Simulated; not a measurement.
# Bands by layer and vacuum level of monolayer HfS3, part 2 of 2

Aim: the bands that angle-resolved photoemission would see on monolayer HfS3, and the vacuum level. Spin–orbit coupling is left out of the bands unless a step names it.

DFT, LDA, plane-wave PAW, default files, scalar-relativistic.

So far, gap on the k-mesh (eV): step 2 (the crystal that the slab is cut from) 0.935.

## Step 4: Layer-resolved bands, DOS and potential (continued)

Shapes are the site's partial DOS without matrix elements, which overweights lines from ligand s bands. Intensity against emission energy less the core level's binding energy, zero at the valence-band maximum; read off at these points; values in % of the unpolarised maximum:

```tsv
emission energy less the core level's binding energy (eV)	S K-beta	S K-beta, E along x	S K-beta, E along y	S K-beta, E along z	S L2,3	Hf L-beta5
-16.50	0.954	2.01	0.417	0.430	5.90	11.8
-16.00	1.40	3.22	0.475	0.504	10.4	13.4
-15.50	2.37	5.90	0.567	0.633	23.7	15.2
-15.00	4.10	10.8	0.713	0.834	63.7	17.1
-14.50	4.80	12.7	0.811	0.923	82.4	19.0
-14.00	3.32	8.30	0.799	0.870	37.9	20.9
-13.50	2.23	4.93	0.852	0.922	20.8	22.8
-13.00	2.04	3.92	1.04	1.17	26.8	24.9
-12.50	2.39	4.22	1.40	1.55	57.3	27.0
-12.00	2.84	4.94	1.79	1.78	84.7	28.8
-11.50	3.28	5.97	1.94	1.91	75.6	30.3
-11.00	4.00	8.27	1.81	1.93	64.6	31.2
-10.50	5.02	11.2	1.82	2.04	96.7	31.6
-10.00	4.42	9.44	1.86	1.97	83.8	31.7
-9.50	3.22	5.78	1.95	1.93	29.2	31.6
-9.00	2.80	4.09	2.22	2.10	10.8	31.9
-8.50	2.98	3.79	2.67	2.47	5.98	32.9
-8.00	3.55	4.22	3.36	3.06	3.97	34.9
-7.50	4.61	5.36	4.45	4.00	2.95	38.1
-7.00	6.57	7.76	6.34	5.61	2.40	42.6
-6.50	10.8	13.4	10.2	8.87	2.23	48.6
-6.00	22.4	29.5	20.4	17.2	3.24	56.0
-5.50	45.1	58.3	43.3	33.6	8.18	64.4
-5.00	58.6	71.8	57.0	47.1	13.6	73.4
-4.50	71.6	76.5	70.9	67.5	12.8	82.1
-4.00	93.2	85.5	102	92.0	16.8	89.7
-3.86	94.1	84.6	107	91.1	16.7	91.5
-3.76	93.0	82.6	108	88.7	16.4	92.7
-3.50	86.4	73.9	102	83.6	13.1	95.4
-3.00	78.8	60.9	82.8	92.7	8.83	98.9
-2.50	80.0	56.9	90.2	92.8	5.06	100.0
-2.00	86.4	60.9	113	85.7	3.63	98.7
-1.86	87.1	59.5	116	86.2	3.66	97.9
-1.50	88.8	50.8	112	104	3.31	94.8
-1.00	99.4	43.7	106	148	4.42	88.3
-0.86	99.2	40.9	103	153	5.01	86.1
-0.50	80.5	28.7	84.7	128	3.66	79.5
0.00	37.1	14.8	43.2	53.4	0.816	69.1
0.50	14.2	6.67	16.3	19.5	0.411	58.6
1.00	7.62	3.97	8.63	10.3	0.347	48.9
```

Shapes are the site's partial DOS without matrix elements, which overweights lines from ligand s bands. Emission peaks, by row:

```tsv
line	energy (eV)	height (%)
S K-beta	-10.43	5.059
S K-beta	-3.88	94.22
S K-beta	-0.93	100
S K-beta, E along x	-14.63	12.99
S K-beta, E along x	-10.43	11.31
S K-beta, E along x	-3.98	85.63
S K-beta, E along x	-2.03	61.14
S K-beta, E along y	-3.73	107.6
S K-beta, E along y	-1.83	115.8
S K-beta, E along z	-3.98	92.45
S K-beta, E along z	-2.78	94.74
S K-beta, E along z	-0.88	153.4
S L2,3	-14.63	87.27
S L2,3	-11.88	86.25
S L2,3	-10.33	100
S L2,3	-4.88	14.24
S L2,3	-3.98	16.89
S L2,3	-0.83	5.065
Hf L-beta5	-2.53	100
```

Table of broadened DOS, unweighted empty DOS by E, zero at the valence-band maximum; read off at these points:

E (eV), broadened DOS, unweighted empty DOS (states/eV/cell) and a bar:
```
    -0.96       0.00 
    -0.76       0.00 
    -0.46       0.00 
    -0.26       0.00 
    -0.06       0.00 
     0.04       0.00 
     0.14       0.00 
     0.44       0.01 
     0.64       0.05 
     0.84       0.17 #
     1.14       0.70 ###
     1.34       1.31 #####
     1.54       1.86 #######
     1.74       2.17 ########
     2.04       2.81 ###########
     2.24       3.17 ############
     2.44       2.85 ###########
     2.74       2.41 #########
     2.94       3.25 #############
     3.14       4.59 ##################
     3.34       5.81 #######################
     3.64       7.21 ############################
     3.84       7.67 ##############################
```

Recipe: projected DOS times atomic cross section and asymmetry factor (linear light, 54.7° from the polarisation), occupied states only, Fermi edge at 300 K, a Lorentzian width of 0.2 eV growing by 0.05 eV per eV of binding energy, and a resolution of 0.6 eV. Each atom is damped by exp[−depth/(λ cos θ)], θ = 30° from the normal, λ from the universal curve. Curves are cut 10 eV under the photon energy, above any shell that the free atom's threshold puts out of reach, or at the lower edge of the window: 9.5 eV at 21.2 eV, 16.9 eV at 100 eV, 16.9 eV at 1486.7 eV, 16.9 eV at 2984.3 eV and 16.9 eV at 9251.7 eV. A star in tables and legends marks shells that hold the states left over by the projection (0.6 % of the filled ones), a stand-in for orbitals that the files don't project on. Matrix elements of the solid and inelastic losses aren't modelled, nor non-dipole terms, which matter above 3 keV.

How the area divides among the shells (%):

```tsv
shell	21.2 eV	100 eV	1486.7 eV	2984.3 eV	9251.7 eV
S 3s	0.0	8.1	4.5	9.4	29.6
S 3p	56.6	22.3	2.9	3.3	3.7
Hf 6s	0.0	0.1	0.1	0.3	2.5
Hf 5d	43.2	1.6	2.6	5.6	12.8
Hf 4f	0.0	68.0	89.9	81.4	51.1
```

Regions along c: top from 11.8 to 17.2 Å, middle from 9.0 to 11.8 Å. The top region's edge passes close to a layer, so the weights are only a guide.

States with weight above 0.08 nearest the zero at X of the zone, within the window kept, -5.9 to 4.7 eV (levels that the program groups as degenerate share a row):

```tsv
E (eV)	weight, total	weight, top	weight, middle
-1.82	1.00	0.23	0.53
-1.82	1.00	0.24	0.53
-0.61	1.00	0.39	0.22
-0.61	1.00	0.39	0.22
-0.26	1.00	0.34	0.32
-0.26	1.00	0.34	0.32
1.43	1.00	0.43	0.13
1.43	1.00	0.43	0.13
1.81	1.00	0.27	0.45
1.81	1.00	0.27	0.45
```

States with weight above 0.08 nearest the zero at Γ of the zone, within the window kept, -5.9 to 4.7 eV (levels that the program groups as degenerate share a row):

```tsv
E (eV)	weight, total	weight, top	weight, middle
-2.11	1.00	0.13	0.74
-1.06	1.00	0.25	0.50
-0.78	1.00	0.31	0.38
-0.64	1.00	0.41	0.18
-0.47	1.00	0.43	0.13
-0.35	1.00	0.46	0.08
-0.20	1.00	0.09	0.81
0.00	1.00	0.19	0.62
1.04	1.00	0.26	0.47
1.85	1.00	0.27	0.45
```

States with weight above 0.08 nearest the zero at Y of the zone, within the window kept, -5.9 to 4.7 eV (levels that the program groups as degenerate share a row):

```tsv
E (eV)	weight, total	weight, top	weight, middle
-5.18	2.00	0.90	0.20
-4.03	2.00	0.56	0.88
-3.04	2.00	0.18	1.63
-2.85	2.00	0.63	0.73
-2.05	2.00	0.91	0.17
-1.83	2.00	0.26	1.48
-0.79	2.00	0.71	0.57
3.72	2.00	0.55	0.90
3.85	2.00	0.48	1.02
4.36	2.00	0.72	0.55
```

States with weight above 0.08 nearest the zero at S of the zone, within the window kept, -5.9 to 4.7 eV (levels that the program groups as degenerate share a row):

```tsv
E (eV)	weight, total	weight, top	weight, middle
-3.93	2.00	0.60	0.80
-3.58	2.00	0.64	0.71
-3.14	2.00	0.94	0.12
-2.88	2.00	0.97	0.07
-2.13	2.00	0.23	1.53
-1.46	2.00	0.49	1.01
-1.04	2.00	0.70	0.59
1.58	2.00	0.93	0.14
3.56	2.00	0.42	1.15
3.75	2.00	0.48	1.04
```

The largest force component on a free atom is 0.113 eV/Å. The relaxation held a dispersion term that this run leaves out, so the two needn't agree; the term doesn't enter the levels.

## Step 5: Core holes

System of this step: HfS3. The cell holds 16 atoms: 12 S and 4 Hf. Cell: a = 5.134 Å, b = 7.198 Å, c = 20.853 Å, α = 90.0°, β = 90.0°, γ = 90.0°. It derives from HfS3. How the cell was made: sheets cut from a layered crystal; 1 sheet. Regions: L1, 4 atoms (4 S); L2, 2 atoms (2 Hf); L3, 2 atoms (2 S); in, 4 atoms (2 S and 2 Hf); rest, 4 atoms (4 S). Vacuum lies along c.

XPS shifts tell sites apart. Each chosen atom gets a core hole in a self-consistent pass of its own, in a cell repeated 1×2×1 to part the hole from its images.

Contents of input.yaml:

```yaml
crystal:
  lattice:
    - [5.134011512, 0.0, 0.0]
    - [0.0, 7.1977689, 0.0]
    - [0.0, 0.0, 20.8527257907]
  atoms:
    - { symbol: S, position: [0.3358467729, 0.125, 0.6348446722] }
    - { symbol: S, position: [0.3358467729, 0.625, 0.6348446722] }
    - { symbol: S, position: [0.9292386045, 0.125, 0.6348349436] }
    - { symbol: S, position: [0.9292386045, 0.625, 0.6348349436] }
    - { symbol: Hf, position: [0.1325628549, 0.375, 0.5631086752] }
    - { symbol: Hf, position: [0.1325628549, 0.875, 0.5631086752] }
    - { symbol: S, position: [0.6325569951, 0.375, 0.5236992391] }
    - { symbol: S, position: [0.6325569951, 0.875, 0.5236992391] }
    - { symbol: S, position: [0.1325619689, 0.125, 0.4763007609] }
    - { symbol: S, position: [0.1325619689, 0.625, 0.4763007609] }
    - { symbol: Hf, position: [0.6325561091, 0.125, 0.4368913248] }
    - { symbol: Hf, position: [0.6325561091, 0.625, 0.4368913248] }
    - { symbol: S, position: [0.8358803595, 0.375, 0.3651650564] }
    - { symbol: S, position: [0.8358803595, 0.875, 0.3651650564] }
    - { symbol: S, position: [0.4292721911, 0.375, 0.3651553278] }
    - { symbol: S, position: [0.4292721911, 0.875, 0.3651553278] }
kpoints:
  mp_grid: { grid: [6, 4, 1] }
scf:
  occupations: { method: fermi_dirac, width: 0.02 }
  n_extra_bands: 8
hamiltonian:
  xc: lda
  pseudopotentials: { kind: paw }
output:
  forces: true
  write_potential: true
  volumetric_format: []
  core_levels:
    shells: { Hf: "4f", S: "2p" }
    counted_from: conduction_bottom
    add_spin: false
```

Command:

```console
dft run input.yaml --threads 4 --pin off --max-ram 12288MiB --backend cpu --events-out ev --progress --plain --runs-dir out
```

The job ended after 77 s (4 threads of Intel Xeon Gold 6455B (Sapphire Rapids), shared host; peak memory 2.2 GiB; 5 min of CPU time).

Numbers from this step:

```yaml
free_energy: -72361.4348 eV
symmetry_operations: 8
```

Each level is the free energy with the hole less that without it. The electron stays in the lowest empty state, so these are excitation energies, not binding energies. The hole's nearest image is 5.1 Å away, and the holes carry no spin, so absolute levels are rough.

```tsv
atom	region	shell	level (eV)	shift (eV)	potential at nucleus, shift (V)	j lines (eV)	doubts
S1	layer 1	2p	162.16	+0.31	+0.96	162.96 / 161.75	-
S3	layer 1	2p	162.16	+0.31	+0.96	162.96 / 161.75	-
Hf5	layer 2	4f	16.65	-	+0.00	17.60 / 15.94	dataset error 0.04 eV
S7	layer 3	2p	161.85	+0.00	+0.00	162.65 / 161.44	-
```

Levels of p, d and f shells are means over their two j lines, weighted by degeneracy; the splitting comes from the atom's own solve. Shifts count from the last listed atom of each element. With the electron kept in the cell, its attraction to the hole differs by site and enters these shifts. A higher potential at the nucleus binds core electrons more tightly, so that column is a rough initial-state shift.

The S 2p lines of the listed atoms alone (other atoms of the cell aren't counted), as Gaussians 0.5 eV wide, no depth weighting. The intensity by S 2p level; read off at these points:

```tsv
S 2p level (eV)	intensity (%)
160.50	0.00216
160.60	0.0156
160.70	0.0900
160.80	0.424
160.90	1.59
161.00	4.81
161.10	11.9
161.20	24.1
161.30	41.2
161.40	60.9
161.50	80.1
161.60	94.9
161.68	99.9
161.70	99.9
161.80	90.9
161.90	69.6
162.00	44.0
162.10	23.2
162.20	11.5
162.30	8.72
162.40	12.4
162.50	20.2
162.60	29.8
162.70	39.5
162.80	47.1
162.90	50.0
163.00	46.0
163.10	35.6
163.20	22.8
163.30	11.8
163.40	4.96
163.50	1.67
163.60	0.455
163.70	0.0989
163.80	0.0170
163.90	0.00241
```

## Step 6: Maps in the surface zone

System of this step: HfS3. The cell holds 8 atoms: 6 S and 2 Hf. Cell: a = 5.134 Å, b = 3.599 Å, c = 20.853 Å, α = 90.0°, β = 90.0°, γ = 90.0°. It derives from HfS3. How the cell was made: sheets cut from a layered crystal; 1 sheet. Regions: L1, 2 atoms (2 S); L2, 1 atom (1 Hf); L3, 1 atom (1 S); in, 2 atoms (1 S and 1 Hf); rest, 2 atoms (2 S). Vacuum lies along c.

Analysers record intensity over the zone at fixed energy, so the same weights are taken on a square grid of wave vectors.

Contents of input.yaml:

```yaml
crystal:
  lattice:
    - [5.134011512, 0.0, 0.0]
    - [0.0, 3.59888445, 0.0]
    - [0.0, 0.0, 20.8527257907]
  atoms:
    - { symbol: S, position: [0.3358467729, 0.25, 0.6348446722] }
    - { symbol: S, position: [0.9292386045, 0.25, 0.6348349436] }
    - { symbol: Hf, position: [0.1325628549, 0.75, 0.5631086752] }
    - { symbol: S, position: [0.6325569951, 0.75, 0.5236992391] }
    - { symbol: S, position: [0.1325619689, 0.25, 0.4763007609] }
    - { symbol: Hf, position: [0.6325561091, 0.25, 0.4368913248] }
    - { symbol: S, position: [0.8358803595, 0.75, 0.3651650564] }
    - { symbol: S, position: [0.4292721911, 0.75, 0.3651553278] }
kpoints:
  mp_grid: { grid: [6, 8, 1] }
scf:
  occupations: { method: fermi_dirac, width: 0.02 }
  n_extra_bands: 11
hamiltonian:
  xc: lda
  pseudopotentials: { kind: paw }
output:
  forces: true
  write_potential: true
  volumetric_format: []
  eigenstates:
    kpoints:
      - [0.1158942, 0.3802518, 0.0]
      - [0.2264074, 0.3802518, 0.0]
      - [0.3369207, 0.3802518, 0.0]
      - [0.4474339, 0.3802518, 0.0]
      - [-0.4420529, 0.3802518, 0.0]
      - [-0.3315397, 0.3802518, 0.0]
      # [... 73 more points ...]
      - [-0.1105132, 0.0, 0.0]
      - [0.0, 0.0, 0.0]
    e_range: [-3.0, 1.5]
    unfold:
      supercell_matrix: [[1, 0, 0], [0, 1, 0], [0, 0, 1]]
      layers:
        axis: 3
        edges: [0.173334, 0.432773, 0.567227, 0.567618, 0.826665]
```

It took 15 s on 4 threads; peak memory 1.3 GiB; 58 s of CPU time.

Numbers from this step:

| Item | Value |
| --- | --- |
| free energy | -36180.7174 eV |
| symmetry operations | 4 |

A(k, E = -0.30 eV), top over kx and ky. Zero: valence-band maximum; centre [0, 0, 0]; axes [1, 0, 0], [0, 1, 0].

Ten even steps from '0' (0.05 eV⁻¹) to '9' (3.60 eV⁻¹):
```
00000000000000000
00000000000000000
00000000000000000
00000000000000000
00000000000000000
00000000000000000
54211254445211245
59744795459744795
55466455555466455
59744795459744795
54211254445211245
00000000000000000
00000000000000000
00000000000000000
00000000000000000
00000000000000000
00000000000000000
```
Columns: kx (Å⁻¹) from -1.08 to 1.08; rows upwards: ky (Å⁻¹) from -1.08 to 1.08.

A(k, E = -0.80 eV), top over kx and ky. Zero: valence-band maximum; centre [0, 0, 0]; axes [1, 0, 0], [0, 1, 0].

Values in eV⁻¹, 12 rows by 16 columns, each cell a mean:
```
2.13 1.41 1.03 0.54 0.73 1.27 1.78 2.27 2.27 1.78 1.27 0.73 0.54 1.03 1.41 2.13
1.99 0.74 0.59 0.37 0.46 0.69 1.35 2.45 2.45 1.35 0.69 0.46 0.37 0.59 0.74 1.99
2.08 1.62 1.29 0.73 0.95 1.51 1.86 2.15 2.15 1.86 1.51 0.95 0.73 1.29 1.62 2.08
1.31 1.64 1.69 1.46 1.55 1.68 1.50 1.61 1.61 1.50 1.68 1.55 1.46 1.69 1.64 1.31
1.55 1.07 1.07 1.61 1.41 1.00 1.31 1.86 1.86 1.31 1.00 1.41 1.61 1.07 1.07 1.55
1.05 0.43 0.45 0.58 0.53 0.42 0.74 1.68 1.68 0.74 0.42 0.53 0.58 0.45 0.43 1.05
1.05 0.43 0.45 0.58 0.53 0.42 0.74 1.68 1.68 0.74 0.42 0.53 0.58 0.45 0.43 1.05
1.55 1.07 1.07 1.61 1.41 1.00 1.31 1.86 1.86 1.31 1.00 1.41 1.61 1.07 1.07 1.55
1.31 1.64 1.69 1.46 1.55 1.68 1.50 1.61 1.61 1.50 1.68 1.55 1.46 1.69 1.64 1.31
2.08 1.62 1.29 0.73 0.95 1.51 1.86 2.15 2.15 1.86 1.51 0.95 0.73 1.29 1.62 2.08
1.99 0.74 0.59 0.37 0.46 0.69 1.35 2.45 2.45 1.35 0.69 0.46 0.37 0.59 0.74 1.99
2.13 1.41 1.03 0.54 0.73 1.27 1.78 2.27 2.27 1.78 1.27 0.73 0.54 1.03 1.41 2.13
```
Columns: kx (Å⁻¹) from -1.08 to 1.08; rows upwards: ky (Å⁻¹) from -1.08 to 1.08.

Levels are drawn here with a half width of 0.08 eV, so heights of A(k,E) don't compare between steps with other widths.

In the map at -0.30 eV the intensity peaks 0.96 Å⁻¹ from the map's centre (the map runs past the first zone), and 24 % of the points pass 30 % of that peak; the grid step of 0.14 Å⁻¹ is coarse against sharp contours.

## Step 7: What came out

```json
{"ionisation potential": "6.14 eV", "electron affinity (Kohn–Sham)": "5.10 eV", "S core shifts among the listed atoms, from the last listed one": "+0.00 to +0.31 eV"}
```

What this shows: The valence top of monolayer HfS3 lies 6.14 eV below the vacuum and the lowest empty level 5.10 eV. The gap on the path is direct at Γ. The scalar-relativistic gap is 0.10 eV wider than in the crystal as given, the usual direction, since the bands that disperse along the stacking narrow in few sheets; relaxation of the sheet may add to it. Core shifts: S +0.00 to +0.31 eV. Among the sites run, the most bound S 2p level is that of S3 (layer 1), tied with S1, bonded to 2 Hf and 1 S; the least bound, 0.31 eV shallower, that of S7 (layer 3), bonded to 4 Hf. That is the order that electronegative neighbours give as a rule, though screening of the hole enters too. These are excitation energies with the electron kept in the cell, so its attraction to the hole, which differs by site, enters the order. At 21.2 eV the valence spectrum has its highest listed peaks within 9.05 eV at 0.9 eV (S 3p) and 3.8 eV (S 3p). At 1486.7 eV the valence spectrum has its highest listed peak within 13 eV at 11.5 eV (Hf 4f). The shell named is the one with most of the intensity, cross sections included, not always the one with most states there. In the main run, from 1486.7 eV towards hard X-rays the S 3s share grows by 25 points, as its cross section falls more slowly with photon energy than those of the shells it gains on. The structure comes from a computed Materials Project entry, not from a measurement. The in-plane lattice is the parent's, not this functional's own, and band edges are sensitive to such strain. Semilocal functionals put filled localised shells such as Hf 4f too near the top of the filled states. Spin–orbit coupling is left out, which matters for the heavy atoms here. The affinity uses the Kohn–Sham gap, which is too small, so the true affinity is lower and the true ionisation potential usually higher.

[Logs are printed without paths, hosts, clocks, repeated set-up lines and the standing remarks that a program may print on its own settings, such as how far it seeks lower states.]

[Hosts, paths, dates, database ids (printed as entryN), source tags and the programs' standing remarks are cut or masked in the printed files.]

[Maps of the electrostatic potential energy from the program leave out the sawtooth potential of an applied field or a dipole correction, so their vacuum need not be flat; work functions include it.]
